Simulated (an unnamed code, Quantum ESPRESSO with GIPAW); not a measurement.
## SiC: from the crystal structure to its NMR spectrum

Aim: the magnetic shielding of every site in SiC.

Method: DFT, PBEsol, plane-wave PAW (pslibrary 1.0.0 recipes), scalar-relativistic, GIPAW; a patched development version of the program, in Quantum ESPRESSO with GIPAW 8.0dev (patched build).

### 1. Set-up

Symmetry: P6_3mc, No. 186, hexagonal system. The conventional cell has a = 3.079 Å, b = 3.079 Å, c = 20.146 Å, α = 90.00°, β = 90.00°, γ = 120.00°. Nearest to Si lie 4 C at 1.88 to 1.89 Å. Nearest to Si lie 4 C at 1.89 Å. Si has 4 C at 1.89 Å nearest. C has 4 Si at 1.89 Å nearest. Nearest to C lie 4 Si at 1.88 to 1.89 Å. Farther neighbours are not listed.

Coordinates:

```cif
data_structure
_symmetry_space_group_name_H-M 'P6_3mc'
_symmetry_Int_Tables_number 186
_cell_length_a 3.0790
_cell_length_b 3.0790
_cell_length_c 20.1460
_cell_angle_alpha 90.000
_cell_angle_beta 90.000
_cell_angle_gamma 120.000
_cell_volume 165.40
loop_
_atom_site_label
_atom_site_type_symbol
_atom_site_symmetry_multiplicity
_atom_site_Wyckoff_symbol
_atom_site_fract_x
_atom_site_fract_y
_atom_site_fract_z
_atom_site_occupancy
Si1 Si 2 b 0.66667 0.33333 0.37516 1
Si2 Si 2 a 0.00000 0.00000 0.50011 1
Si3 Si 2 b 0.66667 0.33333 0.12504 1
Si4 Si 2 b 0.66667 0.33333 0.75012 1
C1 C 2 b 0.66667 0.33333 0.21874 1
C2 C 2 b 0.66667 0.33333 0.84407 1
C3 C 2 a 0.00000 0.00000 0.59388 1
C4 C 2 b 0.66667 0.33333 0.46887 1
```

The cell is an entry of the Crystallography Open Database; it need not be the form that is stable at ambient conditions.

This structure had its atoms relaxed beforehand (DFT, PBEsol, plane-wave PAW (pslibrary 1.0.0 recipes), Quantum ESPRESSO with GIPAW), starting from the database entry, since shieldings follow bond lengths closely.

### 2. Ground state

GIPAW is a response on top of the ground state, so the wavefunctions come first. Their errors pass straight into the induced current, hence the tight threshold. No empty states are asked for: the response is solved without them. The mesh has a spacing of 0.24 Å⁻¹ at most. The PAW files were made with ld1.x from the pslibrary 1.0.0 recipes, with GIPAW reconstruction switched on.

scf.in reads:

```
&control
  calculation = 'scf'
  prefix = 'x'
  outdir = './tmp/'
  pseudo_dir = './'
/
&system
  ibrav = 0
  nat = 16
  ntyp = 2
  ecutwfc = 55
  ecutrho = 330
  nbnd = 32
/
&electrons
  conv_thr = 1.0d-10
  mixing_beta = 0.7
  electron_maxstep = 100
/
ATOMIC_SPECIES
  Si 28.085 Si.pbesol-n-kjpaw_psl.1.0.0-gipaw.UPF
  C 12.011 C.pbesol-n-kjpaw_psl.1.0.0-gipaw.UPF
CELL_PARAMETERS angstrom
  3.07900000 0.00000000 0.00000000
  -1.53950000 2.66649222 0.00000000
  0.00000000 0.00000000 20.14600000
ATOMIC_POSITIONS crystal
  Si 0.66666667 0.33333333 0.37515576
  Si 0.33333333 0.66666667 0.87515576
  Si 0.00000000 0.00000000 0.50011121
  Si -0.00000000 -0.00000000 0.00011121
  Si 0.66666667 0.33333333 0.12504437
  Si 0.33333333 0.66666667 0.62504437
  Si 0.66666667 0.33333333 0.75011682
  Si 0.33333333 0.66666667 0.25011682
  C 0.66666667 0.33333333 0.21874167
  C 0.33333333 0.66666667 0.71874167
  C 0.66666667 0.33333333 0.84407432
  C 0.33333333 0.66666667 0.34407432
  C -0.00000000 -0.00000000 0.59388266
  C -0.00000000 0.00000000 0.09388266
  C 0.66666667 0.33333333 0.46887321
  C 0.33333333 0.66666667 0.96887321
K_POINTS automatic
  10 10 2 1 1 1
```

Command:

```
$ mpirun -np 4 pw.x -nk 4 -in scf.in > scf.out
```

What it wrote:

```text
using ibrav=0 with symmetry is DISCOURAGED, use correct ibrav instead

     bravais-lattice index     =            0
     lattice parameter (alat)  =       5.8185  a.u.
     unit-cell volume          =    1116.1831 (a.u.)^3
     number of atoms/cell      =           16
     number of atomic types    =            2
     number of electrons       =        64.00
     number of Kohn-Sham states=           32
     kinetic-energy cutoff     =      55.0000  Ry
     charge density cutoff     =     330.0000  Ry
     scf convergence threshold =      1.0E-10
     mixing beta               =       0.7000
     number of iterations used =            8  plain     mixing
     Exchange-correlation= SLA-PW-PSX-PSC
                           (   1   4  10   8   0   0   0)
[...]
Si                4.00    28.08500     Si( 1.00)
     C                 4.00    12.01100     C ( 1.00)

     12 Sym. Ops. (no inversion) found ( 6 have fractional translation)
[...]
number of k points=    30
[...]
Dense  grid:   113081 G-vectors     FFT dimensions: (  36,  36, 240)

     Smooth grid:    61517 G-vectors     FFT dimensions: (  27,  27, 180)

     Check: negative core charge=   -0.000004

     Initial potential from superposition of free atoms

     starting charge      63.9953, renormalised to      64.0000
     Starting wfcs are   64 randomized atomic wfcs

     Self-consistent Calculation

     iteration #  1     ecut=    55.00 Ry     beta= 0.70
     Davidson diagonalization with overlap
     ethr =  1.00E-02,  avg # of iterations =  2.0

     total energy              =    -509.12340455 Ry
     estimated scf accuracy    <       3.33627999 Ry

     iteration #  2     ecut=    55.00 Ry     beta= 0.70
     Davidson diagonalization with overlap
     ethr =  5.21E-03,  avg # of iterations =  3.0

     total energy              =    -510.27854137 Ry
     estimated scf accuracy    <       0.78221455 Ry

     iteration #  3     ecut=    55.00 Ry     beta= 0.70
     Davidson diagonalization with overlap
     ethr =  1.22E-03,  avg # of iterations =  2.0

     total energy              =    -510.28451120 Ry
     estimated scf accuracy    <       0.08323722 Ry

[...]
total energy              =    -510.34021920 Ry
[...]
iteration # 28     ecut=    55.00 Ry     beta= 0.70
     Davidson diagonalization with overlap
     ethr =  6.79E-13,  avg # of iterations =  5.9

     total energy              =    -510.34021920 Ry
     estimated scf accuracy    <          6.3E-10 Ry

     iteration # 29     ecut=    55.00 Ry     beta= 0.70
     Davidson diagonalization with overlap
     ethr =  6.79E-13,  avg # of iterations =  2.0

     End of self-consistent calculation
     [one-electron energies left out]

!    total energy              =    -510.34021920 Ry
     total all-electron energy =     -5239.629594 Ry
     estimated scf accuracy    <          7.1E-11 Ry

     The total energy is the sum of the following terms:
     one-electron contribution =      49.05514415 Ry
     hartree contribution      =      18.41204885 Ry
     xc contribution           =     -86.70575393 Ry
     ewald contribution        =    -167.43443394 Ry
     one-center paw contrib.   =    -323.66722433 Ry

     convergence has been achieved in  29 iterations
[...]
JOB DONE.
```

It took 5.1 min on 4 MPI ranks of Arm Neoverse N1, shared host; peak memory 1.1 GiB.

It converged in 29 cycles to an estimated accuracy of 7e-11 Ry, on 30 irreducible k-points.

(Part 1 of 2 ends here.)

[Banner, clock, file and message-heading lines were taken out of the pw.x and gipaw.x logs.]

[Logs are printed without paths, hosts, clocks, repeated set-up lines and the standing remarks that a program may print on its own settings, such as how far it seeks lower states.]

[Hosts, paths, dates, database ids (printed as entryN), source tags and the programs' standing remarks are cut or masked in the printed files.]

[Where no reference line passes its bar on scatter, no shift is given, so a measured shift of this compound may stand uncompared.]
